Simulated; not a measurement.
# Ca3GeO (Pm-3m): following an unstable mode

Aim: this structure of Ca3GeO (Pm-3m) is to be tested for unstable modes, and one is followed downhill.

Method: DFT PBEsol, scalar-relativistic, plane waves, PAW; PAW set soft_1.

**1. Starting point**

The structure is cubic, space group Pm-3m (No. 221). Conventional cell: a = 4.670 Å, b = 4.670 Å, c = 4.670 Å, α = 90.00°, β = 90.00°, γ = 90.00°. Ca has 2 O at 2.33 Å nearest. Nearest to Ge lie 12 Ca at 3.30 Å. Nearest to O lie 6 Ca at 2.33 Å. Farther neighbours and most contacts between anions are not listed.

**2. Phonons on a q mesh**

The cell comes from relaxations at this level that are not shown. Stability and thermal properties need the whole zone. Linear response on a 4×4×4 q mesh gives force constants as far as a supercell of that size would.

Input file input.yaml:

```yaml
crystal:
  lattice:
    - [4.6696542731, 0.0, 0.0]
    - [0.0, 4.6696542731, 0.0]
    - [0.0, 0.0, 4.6696542731]
  atoms:
    - { symbol: Ca, position: [0.5, 0.5, 0.0] }
    - { symbol: Ca, position: [0.0, 0.5, 0.5] }
    - { symbol: Ca, position: [0.5, 0.0, 0.5] }
    - { symbol: Ge, position: [0.0, 0.0, 0.0] }
    - { symbol: O, position: [0.5, 0.5, 0.5] }
kpoints:
  mp_grid: { grid: [8, 8, 8] }
hamiltonian:
  xc: pbesol
  pseudopotentials: { kind: paw, paw: { folder: soft_1 }, xc_functional: pbe }
scf:
  occupations: { method: methfessel_paxton, width: 0.2 }
output:
  eigenvalues: true
phonons:
  method: dfpt
  qmesh: [4, 4, 4]
  temperatures: { t_max: 1000, t_step: 50 }
  qpath:
    path:
      - [[0.0, 0.0, 0.0], [0.0, 0.5, 0.0], [0.5, 0.5, 0.0], [0.0, 0.0, 0.0], [0.5, 0.5, 0.5], [0.0, 0.5, 0.0]]
      - [[0.5, 0.5, 0.5], [0.5, 0.5, 0.0]]
    npoints: 10
```

The run is started by

```bash
> dft run input.yaml --threads 4 --pin off --max-ram 10240MiB --backend cpu --events-out ev --progress --plain --runs-dir out
```

Numbers of over 12 decimals in the logs are rounded to 6 here.

Log:

```text
Engine: dft, x86_64-unknown-linux-gnu
Pseudopotentials: kind: paw
Pseudopotential: Ca, paw, valence charge 10, recommended cutoff 420 eV (normal), soft_1/Ca.paw
Pseudopotential: Ge, paw, valence charge 14, recommended cutoff 420 eV (normal), soft_1/Ge.paw
Pseudopotential: O, paw, valence charge 6, recommended cutoff 420 eV (normal), soft_1/O.paw
Functional definition: PBEsol
  exchange = pbesol_x
  correlation = pbesol_c
Crystal: 5 atoms, lattice volume = 101.825 Å³
Basis set: ecut = 420 eV, 1935 PW (Γ), exchange–correlation on 64×64×64 points (8 copies of the dense FFT grid, shifted against one another)
Bands: 30, of which v1, the nominal top of the filled ones, is band 25 counted from 1 (24 counted from 0)
Symmetry: 48 space group operations
k-points: 35 of 512
Non-local potential: Ca, projectors of the file, l = 0: 3, l = 1: 2, l = 2: 2
Non-local potential: Ge, projectors of the file, l = 0: 2, l = 1: 2, l = 2: 3, l = 3: 1
Non-local potential: O, projectors of the file, l = 0: 2, l = 1: 2, l = 2: 1
PAW form: soft (Blöchl's): semilocal exchange-correlation on the pseudo side does not see the compensation charge
PAW frozen core: Ca, regenerated for the run's functional, and the local potential with it (the file was generated under x = pbe(κ = 0.804, μ = 0.219515), c = pbe(β = 0.066725))
PAW frozen core: Ge, regenerated for the run's functional, and the local potential with it (the file was generated under x = pbe(κ = 0.804, μ = 0.219515), c = pbe(β = 0.066725))
PAW frozen core: O, regenerated for the run's functional, and the local potential with it (the file was generated under x = pbe(κ = 0.804, μ = 0.219515), c = pbe(β = 0.066725))
PAW one-centre angular grid: Ca, 110 points (default); XC on 64 Gauss nodes
PAW one-centre angular grid: Ge, 590 points (default); XC on 64 Gauss nodes
PAW one-centre angular grid: O, 110 points (default); XC on 64 Gauss nodes
Initial density: superposition of atomic densities (chi_scale 0.1, normalization cell, long waves kept (reshape's long-wave potential 0.00 eV rms))
Initial wavefunctions: pseudopotential atomic-orbital guess
Functional: x = pbesol(κ = 0.804, μ = 0.123457), c = pbesol(β = 0.046)
SCF iter   1: F=—  HF=-10203.675412 eV  |F-HF|=—  |Δ(HF+E_count)|=         —  Δρ=1.10e-1  dr2=1.30e1  ethr=3.10e-3  ⟨swp⟩=8.5  Hψ=11267  notcnv=0
automatic band count: the SCF goes on with 35 bands, as 30 were too few: they end inside the smearing window of the response
preconditioner: auto → Resta (q_TF=auto, 2.423 Å⁻¹)  ε∞=2.7  [insulator: Δε(μ)=0.201 eV  Ē_g=18.471 eV  σ=0.200 eV  W_gap=0.63  n_scr=26 (ndim 8)  ℏωp=24.4 eV  f_vac=0.000  D(μ)=0.30/eV (n_scr^D=0)  ε∞_Penn≈2.7]
SCF iter   2: F=—  HF=-10201.218471 eV  |F-HF|=—  |Δ(HF+E_count)|=    2.46e0  S|Δr|=    0.00e0  Δρ=2.03e-2  dr2=6.14e-1  ethr=3.10e-3  ⟨swp⟩=3.0  Hψ=2687  notcnv=0  defer=132
preconditioner: auto → Kerker (q_TF=auto, 2.423 Å⁻¹)  [metal: Δε(μ)=0.075 eV  Ē_g=19.206 eV  σ=0.200 eV  W_gap=0.31  n_scr=26 (ndim 8)  ℏωp=24.4 eV  f_vac=0.000  D(μ)=0.13/eV (n_scr^D=0)]
SCF iter   3: F=—  HF=-10201.190144 eV  |F-HF|=—  |Δ(HF+E_count)|=   2.83e-2  S|Δr|=    0.00e0  Δρ=1.06e-2  dr2=2.03e-1  ethr=1.23e-3  ⟨swp⟩=2.0  Hψ=1884  notcnv=0  defer=140
SCF iter   4: F=—  HF=-10201.179658 eV  |F-HF|=—  |Δ(HF+E_count)|=   1.05e-2  S|Δr|=    0.00e0  Δρ=4.30e-3  dr2=4.48e-2  ethr=4.06e-4  ⟨swp⟩=2.1  Hψ=1840  notcnv=0  defer=140
SCF iter   5: F=—  HF=-10201.161138 eV  |F-HF|=—  |Δ(HF+E_count)|=   1.85e-2  S|Δr|=    0.00e0  Δρ=1.99e-3  dr2=8.44e-3  ethr=8.96e-5  ⟨swp⟩=2.1  Hψ=2292  notcnv=0  defer=135
SCF iter   6: F=—  HF=-10201.159504 eV  |F-HF|=—  |Δ(HF+E_count)|=   1.63e-3  S|Δr|=    0.00e0  Δρ=6.07e-4  dr2=7.27e-4  ethr=1.69e-5  ⟨swp⟩=2.0  Hψ=1859  notcnv=0  defer=135
SCF iter   7: F=—  HF=-10201.159332 eV  |F-HF|=—  |Δ(HF+E_count)|=   1.72e-4  S|Δr|=    0.00e0  Δρ=2.67e-4  dr2=1.16e-4  ethr=1.45e-6  ⟨swp⟩=2.9  Hψ=1929  notcnv=0  defer=135
SCF iter   8: F=—  HF=-10201.159310 eV  |F-HF|=—  |Δ(HF+E_count)|=   2.20e-5  S|Δr|=    0.00e0  Δρ=4.37e-5  dr2=2.58e-6  ethr=2.31e-7  ⟨swp⟩=2.0  Hψ=1350  notcnv=0  defer=135
SCF iter   9: F=—  HF=-10201.159311 eV  |F-HF|=—  |Δ(HF+E_count)|=   1.97e-6  S|Δr|=    0.00e0  Δρ=9.35e-6  dr2=8.13e-8  ethr=5.16e-9  ⟨swp⟩=2.0  Hψ=1862  notcnv=0  defer=135
SCF iter  10: F=—  HF=-10201.159311 eV  |F-HF|=—  |Δ(HF+E_count)|=   6.21e-8  S|Δr|=    0.00e0  Δρ=2.26e-6  dr2=5.56e-9  ethr=1.63e-10  ⟨swp⟩=2.0  Hψ=1860  notcnv=0  defer=135
[...]
SCF 1 converged in 13 iterations: F = -10201.159311 eV  dr2 = 3.53e-12
  greatest PAW one-centre occupation: 0.998 electrons in one spin orbital (limit 2), on the Ge atom at site 3 (counted from 0), in its partial waves of l = 2
Initial density: read from a saved state, or passed on in memory by an earlier SCF of this step, an earlier step, the calling program or the single point that the run made first
[...]
SCF iter   1: F=—  HF=-10201.159311 eV  |F-HF|=—  |Δ(HF+E_count)|=         —  Δρ=4.37e-7  dr2=1.02e-10  ethr=3.32e-7  ⟨swp⟩=3.1  Hψ=7588  notcnv=0
eigensolver tolerance schedule: the retry pair's looser diagonalisation over-reported the residual by 1634701.46 of it (diagonalisation noise at an unbounded share of the residual, at the tolerance the schedule requests for it); recorded, not acted on — ethr = c·dr2/N_el stays at c = 1.0e-1
preconditioner: auto → Kerker (q_TF=auto, 2.423 Å⁻¹)  [metal: Δε(μ)=0.102 eV  Ē_g=18.381 eV  σ=0.200 eV  W_gap=0.41  n_scr=26 (ndim 8)  ℏωp=24.4 eV  f_vac=0.000  D(μ)=0.12/eV (n_scr^D=0)]
SCF iter   2: F=—  HF=-10201.159311 eV  |F-HF|=—  |Δ(HF+E_count)|=   3.17e-8  S|Δr|=    0.00e0  Δρ=2.00e-7  dr2=2.37e-11  ethr=1.00e-12  ⟨swp⟩=4.1  Hψ=2986  notcnv=0
SCF iter   3: F=—  HF=-10201.159311 eV  |F-HF|=—  |Δ(HF+E_count)|=  3.64e-12  S|Δr|=    0.00e0  Δρ=1.31e-7  dr2=1.04e-11  ethr=1.00e-12  ⟨swp⟩=2.0  Hψ=2064  notcnv=0
SCF iter   4: F=-10201.159311 eV  HF=-10201.159311 eV  |F-HF|=0.00e0  |Δ(HF+E_count)|=  3.64e-12  S|Δr|=    0.00e0  Δρ=7.56e-8  dr2=4.01e-12  ethr=1.00e-12  ⟨swp⟩=2.0  Hψ=2059  notcnv=0
SCF 2 converged in 4 iterations: F = -10201.159311 eV  dr2 = 4.01e-12
k-points: 75 of 512 (irreducible under 8 space group operations, time reversal used)
iter 1 solved again at ethr=1.94e-7 eV; its pass at ethr=3.10e-3 eV (dr2=9.71e-5 eV) is discarded
SCF iter   1: F=—  HF=-10201.159199 eV  |F-HF|=—  |Δ(HF+E_count)|=         —  Δρ=6.61e-6  dr2=5.21e-8  ethr=1.94e-7  ⟨swp⟩=3.0  Hψ=13769  notcnv=0  defer=218
[...]
SCF 3 converged in 5 iterations: F = -10201.159198 eV  dr2 = 2.85e-11
NSCF: frozen V_eff on 20 k-points
NSCF: frozen V_eff on 35 k-points
[...]
DFPT response loops at q = (0, 0, 0) (fractional): preconditioner auto → Kerker (q_TF=auto, 2.423 Å⁻¹) (partly filled bands, converged f_vac=0.000); β = 1.00, the filter's whole step (`scf.mixing.beta` (0.50) is not read by the response loops under this deck's `scf.mixing.preconditioner`; to damp them name `kerker` or `kerker_dos`, under which they read `scf.mixing.beta`, and type it under 1.00, their step now; both keys bind the ground state too); Broyden in place of MSR1
NSCF: frozen V_eff on 400 k-points
DFPT response loops at q = (0, 0, 0.25) (fractional): mixed as the last ones told, above
NSCF: frozen V_eff on 250 k-points
DFPT response loops at q = (0, 0, -0.5) (fractional): mixed as the last ones told, above
NSCF: frozen V_eff on 640 k-points
DFPT response loops at q = (0, 0.25, 0.25) (fractional): mixed as the last ones told, above
NSCF: frozen V_eff on 400 k-points
DFPT response loops at q = (0, 0.25, -0.5) (fractional): mixed as the last ones told, above
NSCF: frozen V_eff on 250 k-points
DFPT response loops at q = (0, -0.5, -0.5) (fractional): mixed as the last ones told, above
NSCF: frozen V_eff on 1024 k-points
DFPT response loops at q = (0.25, 0.25, 0.25) (fractional): mixed as the last ones told, above
NSCF: frozen V_eff on 640 k-points
DFPT response loops at q = (0.25, 0.25, -0.5) (fractional): mixed as the last ones told, above
NSCF: frozen V_eff on 400 k-points
DFPT response loops at q = (0.25, -0.5, -0.5) (fractional): mixed as the last ones told, above
NSCF: frozen V_eff on 250 k-points
DFPT response loops at q = (-0.5, -0.5, -0.5) (fractional): mixed as the last ones told, above
SCF converged after 13 iterations
Stability not checked: this state was not tested for a lower state beside it, because cold or Methfessel-Paxton smearing, or corrected tetrahedra, fill the levels in a way that the test cannot read (fill_not_monotonic; see scf.lower_state_search)
Free energy (F): -10201.159311 eV
Harris-Foulkes:  -10201.159311 eV  (|F-HF|=7.28e-12)
Internal energy: -10201.159784 eV  (E = F + TS)
E sigma→0 (E₀):  -10201.159429 eV
Entropy (-TS):   0.000472 eV (0.094 meV/atom)
Fermi energy:    9.374979 eV
Step filling:    the computed levels leave a gap of 0.0000 eV = 0.0 smearing widths at the electron count; against every level under it full and every level over it empty, smearing changes F+E_penalty+E_count by -0.113 meV and its σ→0 estimate by -0.231 meV
--- Per-component energies (eV) ---
  E_band       = -503.144038
  E_kinetic    = 1028.358168
  E_local      = -4528.728210  (includes V_loc(G=0)·N_el)
  E_nonlocal   = 545.251466
  E_hartree    = 1818.990464
  E_xc         = -524.295003
  E_vxc        = -633.611357  (∫ρ·V_xc dr)
  E_paw        = -4660.432163  (= ΣΔE_a)
  E_vpaw       = -552.395833  (= ΣTr[D̂ρ^β])
  E_aug_tail   = 0.000769  (compensation charges beyond the density's cutoff)
  E_ewald      = -3881.614884
  E_core_change = 1.309609  (= ΣΔE_core)
  E_smearing   = 0.000472  (= −TS)
  E_closure    = 0.000000  (closes the sum)
  Σ components = -10201.159311   (vs F -10201.159311, Δ=0.00e0)
--- Band table (eV; the first three rows and the last of 35) ---
  k-point 0: bands = [... 21 lower, 5.0709, 9.3451, 9.3451, 9.4470, 9.4470, 9.4470, 10.0272, 10.0272, ... 6 higher]
  k-point 1: bands = [... 21 lower, 5.0494, 8.3318, 9.1401, 9.1401, 9.4712, 9.9942, 10.0835, 10.4577, ... 6 higher]
  k-point 2: bands = [... 21 lower, 4.9994, 7.2702, 8.7809, 8.7809, 9.8215, 10.2373, 10.4750, 11.1779, ... 6 higher]
  k-point 34: bands = [... 21 lower, 3.6313, 7.8881, 7.8881, 7.8881, 10.5005, 10.5005, 10.5005, 12.1553, ... 6 higher]
--- Phonons (Γ-DFPT): 4 representative perturbations + reference (Σ response iterations 12) ---
  ASR residual: 2.853e-4 → 0.000e0 eV/Å²; symmetrization residual: 6.030e-6 eV/Å²
  ASR residual per site (eV/Å²): 2.85e-4 2.85e-4 2.85e-4 8.39e-6 1.72e-4
  Γ frequencies (cm⁻¹): 0.00 0.00 0.00 109.05 109.05 109.05 133.11 133.11 133.11 262.45 262.45 262.45 342.46 342.46 342.46
--- Phonons (arbitrary-q DFPT): 10 irreducible q on the 4×4×4 mesh ---
  q = [0.0000, 0.0000, 0.0000] (star 1, of the zone-centre solve; hermiticity 1.33e-6, symmetrization 1.98e-12): -0.00 0.00 0.00 109.05 109.05 109.05 133.11 133.11 133.11 262.45 262.45 262.45 342.46 342.46 342.46
  q = [0.0000, 0.0000, 0.2500] (star 6, 9 solved perturbations in 1560 linear systems a pass and spin channel, the states on 200 of 512 k-point pairs; hermiticity 1.03e-6, symmetrization 2.05e-12): 63.67 63.67 96.91 112.66 112.66 134.37 140.53 140.53 166.39 254.69 254.69 273.01 344.42 344.42 403.63
  q = [0.0000, 0.0000, -0.5000] (star 3, 9 solved perturbations in 975 linear systems a pass and spin channel, the states on 125 of 512 k-point pairs; hermiticity 5.71e-7, symmetrization 1.75e-8): 99.06 99.06 99.17 99.17 128.39 134.74 153.15 153.15 188.32 244.91 244.91 276.00 346.18 346.18 422.61
  q = [0.0000, 0.2500, 0.2500] (star 12, 9 solved perturbations in 2460 linear systems a pass and spin channel, the states on 320 of 512 k-point pairs; hermiticity 4.61e-7, symmetrization 1.72e-13): 75.13 84.90 110.90 111.77 118.92 130.46 141.08 142.04 195.99 238.45 244.63 293.14 344.91 359.91 393.50
  q = [0.0000, 0.2500, -0.5000] (star 12, 15 solved perturbations on 200 of 512 k-point pairs; hermiticity 8.55e-7, symmetrization 3.49e-8): 74.60 100.76 112.98 119.61 120.53 127.93 150.18 150.55 221.65 223.82 231.26 306.18 345.33 367.27 397.80
  q = [0.0000, -0.5000, -0.5000] (star 3, 9 solved perturbations in 975 linear systems a pass and spin channel, the states on 125 of 512 k-point pairs; hermiticity 3.37e-7, symmetrization 1.16e-7): -29.41 102.38 118.00 118.00 146.72 146.72 147.87 147.87 204.08 210.51 244.47 336.42 344.56 380.35 380.35
  q = [0.2500, 0.2500, 0.2500] (star 8, 4 solved perturbations in 1376 linear systems a pass and spin channel, the states on 512 of 512 k-point pairs; hermiticity 5.21e-7, symmetrization 3.63e-12): 76.74 76.74 92.62 114.49 114.49 116.99 175.13 175.13 191.80 233.60 233.60 304.48 362.11 362.11 390.42
  q = [0.2500, 0.2500, -0.5000] (star 12, 9 solved perturbations in 2460 linear systems a pass and spin channel, the states on 320 of 512 k-point pairs; hermiticity 5.86e-7, symmetrization 1.52e-7): 67.46 79.69 85.20 111.25 112.96 119.40 170.83 197.77 215.52 219.26 224.65 313.31 364.61 379.93 389.56
  q = [0.2500, -0.5000, -0.5000] (star 6, 9 solved perturbations in 1560 linear systems a pass and spin channel, the states on 200 of 512 k-point pairs; hermiticity 6.85e-7, symmetrization 1.02e-7): -34.74 71.90 71.90 111.10 117.39 117.39 198.44 198.44 204.23 214.56 228.08 332.15 383.57 383.57 383.90
  q = [-0.5000, -0.5000, -0.5000] (star 1, 4 solved perturbations in 350 linear systems a pass and spin channel, the states on 125 of 512 k-point pairs; hermiticity 1.37e-8, symmetrization 2.45e-9): -40.30 -40.30 -40.30 116.48 116.48 116.48 204.49 204.49 216.97 216.97 216.97 369.69 387.52 387.52 387.52
  sum rule: each row above includes the acoustic sum rule's correction from the zone centre's row sums; it moved no ω² by more than (1.71 cm⁻¹)²
  mesh force constants: q→R imaginary residual 5.84e-19; ASR residual 2.853e-4 → 0.000e0 eV/Å²; symmetrization residual 5.329e-15 eV/Å²
  interpolated dispersion: 62 rows × 15 modes
  density of states and harmonic sums: on the 16×16×16 q-mesh, interpolated from the force constants of a 4×4×4 supercell (no non-analytic term)
  largest difference from the sums on the solved wave vectors: F 4.38e-2 eV, S 5.49e-5 and C_V 1.19e-5 eV/K
  zero-point energy: 0.186386 eV/cell   skipped modes (ω ≤ 0): 36, of them read as no rigid motion or as one in doubt: 33 (1.055e-1 modes/cell left out, lowest -40.30 cm⁻¹)   left out of the sums: 7.08e-3 of the cell's modes: C_V's classical limit lies that fraction below 3 k_B per atom; for a crystal, a wire or a layer, F and S can be off by more, and a phonons.interpolated_qmesh denser along its periods is the remedy for the sampling
```

Elapsed: 13 min, on 4 threads of Intel Xeon Platinum 8488C (Sapphire Rapids), shared host; peak memory 3.9 GiB.

Reading the cycles: dr2 is the Hartree energy of the density residual (eV), the measure of convergence; HF is the Harris–Foulkes estimate of the energy, which meets the free energy F at convergence.

This step gave:

- volume per atom: 20.36 Å³
- gap on the k-mesh: 0 eV
- sum-rule residual before enforcement: 2.85e-4 eV/Å²
- lowest frequency on the path: -40.30 cm⁻¹
- point group: m-3m
- highest frequency on the path or at a solved wavevector: 422.8 cm⁻¹
- highest optical mode at the zone centre (no LO-TO term): 342.5 cm⁻¹
- lowest optical zone-centre mode: 109.0 cm⁻¹
- lowest mode on the q mesh (acoustic modes at Γ apart): -40.3 cm⁻¹

Frequencies (cm⁻¹) solved at each irreducible wavevector; negative means imaginary. Frequencies by wavevector, by row:

| q in reciprocal lattice units | star | mode 1 | mode 2 | mode 3 | mode 4 | mode 13 | mode 14 | mode 15 |
| --- | --- | --- | --- | --- | --- | --- | --- | --- |
| 0 0 0 | 1 | 0 | 0 | 0 | 109 | 342.5 | 342.5 | 342.5 |
| 0 0 0.25 | 6 | 63.7 | 63.7 | 96.9 | 112.7 | 344.4 | 344.4 | 403.6 |
| 0 0 -0.5 | 3 | 99.1 | 99.1 | 99.2 | 99.2 | 346.2 | 346.2 | 422.6 |
| 0 0.25 0.25 | 12 | 75.1 | 84.9 | 110.9 | 111.8 | 344.9 | 359.9 | 393.5 |
| 0 0.25 -0.5 | 12 | 74.6 | 100.8 | 113 | 119.6 | 345.3 | 367.3 | 397.8 |
| 0 -0.5 -0.5 | 3 | -29.4 | 102.4 | 118 | 118 | 344.6 | 380.4 | 380.4 |
| 0.25 0.25 0.25 | 8 | 76.7 | 76.7 | 92.6 | 114.5 | 362.1 | 362.1 | 390.4 |
| 0.25 0.25 -0.5 | 12 | 67.5 | 79.7 | 85.2 | 111.2 | 364.6 | 379.9 | 389.6 |
| 0.25 -0.5 -0.5 | 6 | -34.7 | 71.9 | 71.9 | 111.1 | 383.6 | 383.6 | 383.9 |
| -0.5 -0.5 -0.5 | 1 | -40.3 | -40.3 | -40.3 | 116.5 | 387.5 | 387.5 | 387.5 |

Interpolated from a 4×4×4 q mesh. Phonon branches along the path, in cm⁻¹:

| point | branch 1 | branch 2 | branch 3 | branch 4 | branch 12 | branch 13 | branch 14 | branch 15 |
| --- | --- | --- | --- | --- | --- | --- | --- | --- |
| Γ | 0 | 0 | 0 | 109 | 262 | 342 | 342 | 342 |
| halfway | 64 | 64 | 97 | 113 | 273 | 344 | 344 | 404 |
| X | 99 | 99 | 99 | 99 | 276 | 346 | 346 | 423 |
| halfway | 75 | 101 | 113 | 120 | 306 | 345 | 367 | 398 |
| M | -29 | 102 | 118 | 118 | 336 | 345 | 380 | 380 |
| halfway | 75 | 85 | 111 | 112 | 293 | 345 | 360 | 394 |
| Γ | 0 | 0 | 0 | 109 | 262 | 342 | 342 | 342 |
| halfway | 77 | 77 | 93 | 114 | 304 | 362 | 362 | 390 |
| R | -40 | -40 | -40 | 116 | 370 | 388 | 388 | 388 |
| halfway | 68 | 80 | 85 | 111 | 313 | 365 | 380 | 390 |
| X | 99 | 99 | 99 | 99 | 276 | 346 | 346 | 423 |
| jump to R | -40 | -40 | -40 | 116 | 370 | 388 | 388 | 388 |
| halfway | -35 | 72 | 72 | 111 | 332 | 384 | 384 | 384 |
| M | -29 | 102 | 118 | 118 | 336 | 345 | 380 | 380 |

Symmetry leaves 10 wavevectors to solve. The lowest mode among them, the acoustic zeros apart, lies at q = (-0.5, -0.5, -0.5) and is imaginary, 40.3i cm⁻¹, so the energy falls along it.

**3. The mode frozen in, largest atomic shift 0 Å**

The mode followed lies at q = (0, -0.5, -0.5) with frequency 29.4i cm⁻¹, one of the unstable modes though not the softest. At small amplitude the distorted cell has space group no. 127 by a symmetry search on the positions. The undistorted cell that holds it gives the zero of energy on the same k mesh.

System of this step: Ca3GeO. Symmetry: Pm-3m, No. 221, cubic system. The conventional cell has a = 4.670 Å, b = 4.670 Å, c = 4.670 Å, α = 90.00°, β = 90.00°, γ = 90.00°. Nearest to Ca lie 2 O at 2.33 Å. Nearest to Ge lie 12 Ca at 3.30 Å. Nearest to O lie 6 Ca at 2.33 Å. Farther neighbours and most contacts between anions are not listed.

Input file input.yaml:

```yaml
crystal:
  lattice:
    - [-4.6696542731, 0.0, 0.0]
    - [0.0, -4.6696542731, -4.6696542731]
    - [0.0, -4.6696542731, 4.6696542731]
  atoms:
    - { symbol: Ca, position: [0.5, 0.25, 0.25] }
    - { symbol: Ca, position: [0.5, 0.75, 0.75] }
    - { symbol: Ca, position: [0.0, 0.0, 0.5] }
    - { symbol: Ca, position: [0.0, 0.5, 0.0] }
    - { symbol: Ca, position: [0.5, 0.25, 0.75] }
    - { symbol: Ca, position: [0.5, 0.75, 0.25] }
    - { symbol: Ge, position: [0.0, 0.5, 0.5] }
    - { symbol: Ge, position: [0.0, 0.0, 0.0] }
    - { symbol: O, position: [0.5, 0.0, 0.5] }
    - { symbol: O, position: [0.5, 0.5, 0.0] }
kpoints:
  mp_grid: { grid: [8, 6, 6] }
hamiltonian:
  xc: pbesol
  pseudopotentials: { kind: paw, paw: { folder: soft_1 }, xc_functional: pbe }
scf:
  occupations: { method: methfessel_paxton, width: 0.2 }
output:
  forces: true
  stress: true
  eigenvalues: true
```

Log:

```text
[...]
Crystal: 10 atoms, lattice volume = 203.650 Å³
Basis set: ecut = 420 eV, 3935 PW (Γ), exchange–correlation on 64×90×90 points (8 copies of the dense FFT grid, shifted against one another)
Bands: 60, of which v1, the nominal top of the filled ones, is band 50 counted from 1 (49 counted from 0)
Symmetry: 32 space group operations
[...]
k-points: 50 of 288
[...]
k-point 0: bands = [... 46 lower, 8.3096, 9.3443, 9.3462, 9.4460, 9.4468, 9.4468, 10.0266, 10.0274, ... 6 higher]
  k-point 1: bands = [... 46 lower, 8.3325, 8.6545, 8.7164, 9.1608, 9.5828, 10.1007, 10.1616, 10.2989, ... 6 higher]
  k-point 2: bands = [... 46 lower, 7.8191, 8.1541, 8.4093, 8.8105, 9.8756, 10.3121, 10.7164, 10.8286, ... 6 higher]
  k-point 49: bands = [... 46 lower, 7.1502, 7.1502, 8.3107, 8.3107, 11.2488, 11.2488, 11.5016, 11.5016, ... 6 higher]
[key lines of the parts left out:]
SCF converged after 9 iterations
Free energy (F): -20402.323034 eV
Fermi energy:    9.399764 eV
P = ⅓ Tr σ = 0.0017 GPa (0.017 kbar)
```

Run time: 7.5 s. Hardware: 4 threads; peak memory 0.84 GiB.

This step gave:

* pressure: 0.001733 GPa
* energy from the undistorted cell: 0 meV/atom

The run ends at a pressure of 0.00 GPa.

(Part 1 of 2 ends here.)

[Logs are printed without paths, hosts, clocks, repeated set-up lines and the standing remarks that a program may print on its own settings, such as how far it seeks lower states.]

[Hosts, paths, dates, database ids (printed as entryN), source tags and the programs' standing remarks are cut or masked in the printed files.]
